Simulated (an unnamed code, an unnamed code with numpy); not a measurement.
# Strain and the band edges of SiO2, part 2 of 2

Aim: how do the band edges of SiO2 move and split under small strains? The cell was relaxed beforehand at this level; its volume lies 1.2 % over that of the starting entry.

unnamed code; DFT PBEsol, scalar-relativistic, plane waves, PAW; PAW set soft_1.

So far. Step 5 (Strained cell: uniform, -0.5 %): The pressure is 1.85 GPa.

## 8. Strained cell: along y, +0.5 %

A stretch along y gives the potentials and stresses for that axis.

The cell differs from the one that the last finished run ended in (c 5.293 → 5.319 Å; other edges change by under 0.2 %).

The input, input.yaml:

```yaml
crystal:
  lattice:
    - [0.0, 4.7642573431, 7.3906779622]
    - [2.3659209762, 0.0, 7.3906779622]
    - [2.3659209762, 4.7642573431, 0.0]
  atoms:
    - { symbol: Si, position: [0.5630972222, 0.5630972222, 0.9369027778] }
    - { symbol: Si, position: [0.3130972222, 0.3130972222, 0.6869027778] }
    - { symbol: Si, position: [0.6869027778, 0.6869027778, 0.3130972222] }
    - { symbol: Si, position: [0.9369027778, 0.9369027778, 0.5630972222] }
    - { symbol: O, position: [0.625, 0.125, 0.625] }
    - { symbol: O, position: [0.625, 0.625, 0.125] }
    - { symbol: O, position: [0.625, 0.625, 0.625] }
    - { symbol: O, position: [0.125, 0.625, 0.625] }
    - { symbol: O, position: [0.1856783001, 0.8143216999, 0.1856783001] }
    - { symbol: O, position: [0.8143216999, 0.1856783001, 0.8143216999] }
    - { symbol: O, position: [0.4356783001, 0.0643216999, 0.4356783001] }
    - { symbol: O, position: [0.0643216999, 0.4356783001, 0.0643216999] }
kpoints:
  mp_grid: { grid: [4, 4, 4] }
hamiltonian:
  xc: pbesol
  pseudopotentials: { kind: paw, paw: { folder: soft_1 }, xc_functional: pbe }
scf:
  occupations: { method: gaussian, width: 0.01 }
  n_extra_bands: 11
output:
  forces: true
  stress: true
  eigenvalues: true
  eigenstates: { kpoints: [[0.0, 0.0, 0.0], [0.0, 0.0, 0.0]] }
  write_potential: true
  volumetric_format: npy
basis:
  ecutwfc: 600.0
relax:
  adjacent_minimum: "off"
  f_tol: 0.002
  max_steps: 30
```

On the command line:

```bash
> dft run input.yaml --threads 4 --pin off --max-ram 10240MiB --backend cpu --events-out ev --progress --plain --runs-dir out
```

Numbers of over 12 decimals in the logs are rounded to 6 here.

What it wrote:

```text
[...]
Crystal: 12 atoms, lattice volume = 166.613 Å³
Basis set: ecut = 600 eV, 5567 PW (Γ), exchange–correlation on 144×128×90 points (8 copies of the dense FFT grid, shifted against one another)
Bands: 43, of which v1, the nominal top of the filled ones, is band 32 counted from 1 (31 counted from 0)
Symmetry: 8 space group operations
[...]
- { symbol: O, position: [0.625000, 0.125, 0.625000] }
    - { symbol: O, position: [0.625000, 0.625, 0.125000] }
    - { symbol: O, position: [0.625000, 0.625000, 0.625000] }
    - { symbol: O, position: [0.125000, 0.625, 0.625000] }
    - { symbol: O, position: [0.186305, 0.813695, 0.186305] }
    - { symbol: O, position: [0.813695, 0.186305, 0.813695] }
    - { symbol: O, position: [0.436305, 0.063695, 0.436305] }
    - { symbol: O, position: [0.063695, 0.436305, 0.063695] }
[key lines of the parts left out:]
SCF converged after 4 iterations
Free energy (F): -6986.405671 eV
Fermi energy:    4.354620 eV
P = ⅓ Tr σ = -0.5858 GPa (-5.858 kbar)
```

The job ended after 15 s (4 threads of Arm Neoverse V2, shared host; peak memory 0.74 GiB; 58 s of CPU time).

From the run's Fermi level; bands 1 to 32 are filled. Levels at the listed points:

```tsv
k1	k2	k3	band 30 (eV)	band 31 (eV)	band 32 (eV)	band 33 (eV)	band 34 (eV)	band 35 (eV)
0	0	0	-3.231	-2.842	-2.799	2.799	5.323	5.391
0	0	0	-3.231	-2.842	-2.799	2.799	5.323	5.391
```

## 9. Strained cell: along y, -0.5 %

The same strain reversed: the difference of the two runs gives the linear term.

The cell differs from the one that the last finished run ended in (a 8.793 → 8.768 Å, c 5.319 → 5.277 Å, β 61.0 → 61.3°, γ 36.8 → 36.6°).

Edit input.yaml of step 8 so:

```diff
@@ -2,5 +2,5 @@
   lattice:
-    - [0.0, 4.7642573431, 7.3906779622]
+    - [0.0, 4.7168517974, 7.3906779622]
     - [2.3659209762, 0.0, 7.3906779622]
-    - [2.3659209762, 4.7642573431, 0.0]
+    - [2.3659209762, 4.7168517974, 0.0]
   atoms:
```

What it wrote:

```text
[...]
Crystal: 12 atoms, lattice volume = 164.955 Å³
Basis set: ecut = 600 eV, 5523 PW (Γ), exchange–correlation on 144×128×90 points (8 copies of the dense FFT grid, shifted against one another)
Bands: 43, of which v1, the nominal top of the filled ones, is band 32 counted from 1 (31 counted from 0)
Symmetry: 8 space group operations
[...]
- { symbol: O, position: [0.625, 0.125000, 0.625] }
    - { symbol: O, position: [0.625, 0.625, 0.125] }
    - { symbol: O, position: [0.625, 0.625, 0.625] }
    - { symbol: O, position: [0.125000, 0.625, 0.625] }
    - { symbol: O, position: [0.185050, 0.814950, 0.185050] }
    - { symbol: O, position: [0.814950, 0.185050, 0.814950] }
    - { symbol: O, position: [0.435050, 0.064950, 0.435050] }
    - { symbol: O, position: [0.064950, 0.435050, 0.064950] }
[key lines of the parts left out:]
SCF converged after 4 iterations
Free energy (F): -6986.405653 eV
Fermi energy:    4.455334 eV
P = ⅓ Tr σ = 0.5954 GPa (5.954 kbar)
```

Elapsed: 15 s, on 4 threads; peak memory 0.75 GiB; 57 s of CPU time.

From the run's Fermi level; bands 1 to 32 are filled. Levels at the listed points:

```tsv
k1	k2	k3	band 30 (eV)	band 31 (eV)	band 32 (eV)	band 33 (eV)	band 34 (eV)	band 35 (eV)
0	0	0	-3.255	-2.843	-2.824	2.824	5.374	5.4
0	0	0	-3.255	-2.843	-2.824	2.824	5.374	5.4
```

## 10. Strained cell: along z, +0.5 %

A stretch along z gives the potentials and stresses for that axis.

The cell differs from the one that the last finished run ended in (a 8.768 → 8.812 Å, b 7.760 → 7.795 Å, c 5.277 → 5.298 Å).

Edit input.yaml of step 9 so:

```diff
@@ -2,5 +2,5 @@
   lattice:
-    - [0.0, 4.7168517974, 7.3906779622]
-    - [2.3659209762, 0.0, 7.3906779622]
-    - [2.3659209762, 4.7168517974, 0.0]
+    - [0.0, 4.7405545703, 7.427631352]
+    - [2.3659209762, 0.0, 7.427631352]
+    - [2.3659209762, 4.7405545703, 0.0]
   atoms:
```

What it wrote:

```text
[...]
Crystal: 12 atoms, lattice volume = 166.613 Å³
Basis set: ecut = 600 eV, 5591 PW (Γ), exchange–correlation on 144×128×90 points (8 copies of the dense FFT grid, shifted against one another)
Bands: 43, of which v1, the nominal top of the filled ones, is band 32 counted from 1 (31 counted from 0)
Symmetry: 8 space group operations
[...]
- { symbol: O, position: [0.625, 0.125, 0.625] }
    - { symbol: O, position: [0.625000, 0.625000, 0.125000] }
    - { symbol: O, position: [0.625000, 0.625000, 0.625000] }
    - { symbol: O, position: [0.125, 0.625, 0.625] }
    - { symbol: O, position: [0.186219, 0.813781, 0.186219] }
    - { symbol: O, position: [0.813781, 0.186219, 0.813781] }
    - { symbol: O, position: [0.436219, 0.063781, 0.436219] }
    - { symbol: O, position: [0.063781, 0.436219, 0.063781] }
[key lines of the parts left out:]
SCF converged after 3 iterations
Free energy (F): -6986.405749 eV
Fermi energy:    4.356767 eV
P = ⅓ Tr σ = -0.6296 GPa (-6.296 kbar)
```

Wall time 28 s (4 threads); peak memory 0.75 GiB.

From the run's Fermi level; bands 1 to 32 are filled. Levels at the listed points:

```tsv
k1	k2	k3	band 30 (eV)	band 31 (eV)	band 32 (eV)	band 33 (eV)	band 34 (eV)	band 35 (eV)
0	0	0	-3.238	-2.829	-2.796	2.796	5.315	5.389
0	0	0	-3.238	-2.829	-2.796	2.796	5.315	5.389
```

## 11. Strained cell: along z, -0.5 %

The same strain reversed: the difference of the two runs gives the linear term.

The cell differs from the one that the last finished run ended in (a 8.812 → 8.749 Å, b 7.795 → 7.725 Å, β 61.2 → 61.0°, γ 36.6 → 36.9°).

Edit input.yaml of step 10 so:

```diff
@@ -2,4 +2,4 @@
   lattice:
-    - [0.0, 4.7405545703, 7.427631352]
-    - [2.3659209762, 0.0, 7.427631352]
+    - [0.0, 4.7405545703, 7.3537245724]
+    - [2.3659209762, 0.0, 7.3537245724]
     - [2.3659209762, 4.7405545703, 0.0]
```

What it wrote:

```text
[...]
Crystal: 12 atoms, lattice volume = 164.955 Å³
Basis set: ecut = 600 eV, 5507 PW (Γ), exchange–correlation on 144×128×90 points (8 copies of the dense FFT grid, shifted against one another)
Bands: 43, of which v1, the nominal top of the filled ones, is band 32 counted from 1 (31 counted from 0)
Symmetry: 8 space group operations
[...]
- { symbol: O, position: [0.625000, 0.125000, 0.625000] }
    - { symbol: O, position: [0.625000, 0.625000, 0.125] }
    - { symbol: O, position: [0.625000, 0.625000, 0.625000] }
    - { symbol: O, position: [0.125000, 0.625000, 0.625000] }
    - { symbol: O, position: [0.185140, 0.814860, 0.185140] }
    - { symbol: O, position: [0.814860, 0.185140, 0.814860] }
    - { symbol: O, position: [0.435140, 0.064860, 0.435140] }
    - { symbol: O, position: [0.064860, 0.435140, 0.064860] }
[key lines of the parts left out:]
SCF converged after 2 iterations
Free energy (F): -6986.405745 eV
Fermi energy:    4.453830 eV
P = ⅓ Tr σ = 0.6386 GPa (6.386 kbar)
```

Wall time 28 s (4 threads); peak memory 0.74 GiB; 1.8 min of CPU time.

From the run's Fermi level; bands 1 to 32 are filled. Levels at the listed points:

```tsv
k1	k2	k3	band 30 (eV)	band 31 (eV)	band 32 (eV)	band 33 (eV)	band 34 (eV)	band 35 (eV)
0	0	0	-3.249	-2.858	-2.827	2.827	5.38	5.4
0	0	0	-3.249	-2.858	-2.827	2.827	5.38	5.4
```

## 12. Deformation potentials

Levels of different cells share no zero. Differences between bands need none; single edges are taken against the potential at the nuclei.

This step: DFT PBEsol, scalar-relativistic, plane waves, PAW; PAW set soft_1 (unnamed code with numpy post-processing).

Numbers from this step:

- modulus for uniform scaling (Voigt): 121.1 GPa
- conduction volume potential: -2.594 eV, from the electrostatic potential at the nuclei
- valence volume potential: 3.117 eV, from the electrostatic potential at the nuclei
- longitudinal constants: 184.6, 182, 175.1 GPa, along x, y and z of the run's Cartesian frame, ions relaxed
- volume deformation potential of the gap: -5.711 eV, dE_gap/dlnV

Central differences at +-0.005; hydro per unit volume strain; mean over a degenerate set; potential at the nuclei: smooth potential under a Gaussian of 0.2 Å, mean over atoms; neither reference gives absolute potentials; axial rows are left out, since a level close to the edge can cross it under strain. Deformation, by row:

```tsv
strain	band	point	kx (Å⁻¹)	ky (Å⁻¹)	kz (Å⁻¹)	dE/d(strain), from the electrostatic potential at the nuclei (eV)	the same from the deepest semicore band (eV)	lowest branch less the mean (eV)	highest branch less the mean (eV)
hydro	conduction	Γ	0	0	0	-2.594	-	-	-
hydro	valence	Γ	0	0	0	3.117	-	-	-
```

One per cent more volume, by uniform scaling, moves the gap of 5.62 eV by -57 meV.

## 13. Summary of results

| Property | Result |
| --- | --- |
| modulus for uniform scaling (Voigt) | 121.1 GPa |
| conduction volume potential | -2.594 eV, from the electrostatic potential at the nuclei |
| valence volume potential | 3.117 eV, from the electrostatic potential at the nuclei |
| longitudinal constants | 184.6, 182, 175.1 GPa, along x, y and z of the run's Cartesian frame, ions relaxed |
| volume deformation potential of the gap | -5.711 eV, dE_gap/dlnV |

**Reading.** The gap changes by -5.71 eV per unit of uniform volume strain; no pressure coefficient is given, since the simple scheme used here fails for monoclinic and triclinic cells, for very soft cells and where levels near the edge can cross. Uniform shrinking of the cell opens the gap. Differences between bands need no reference. Shifts of a single edge depend on the reference, and the one used here is not absolute. A zone-centre mode is imaginary: this structure is unstable and would distort. The PAW files were made for PBE, whichever functional acts on the valence electrons.

[Launcher and loader lines and one remark on files are left out of these logs.]

[Logs are printed without paths, hosts, clocks, repeated set-up lines and the standing remarks that a program may print on its own settings, such as how far it seeks lower states.]

[Hosts, paths, dates, database ids (printed as entryN), source tags and the programs' standing remarks are cut or masked in the printed files.]
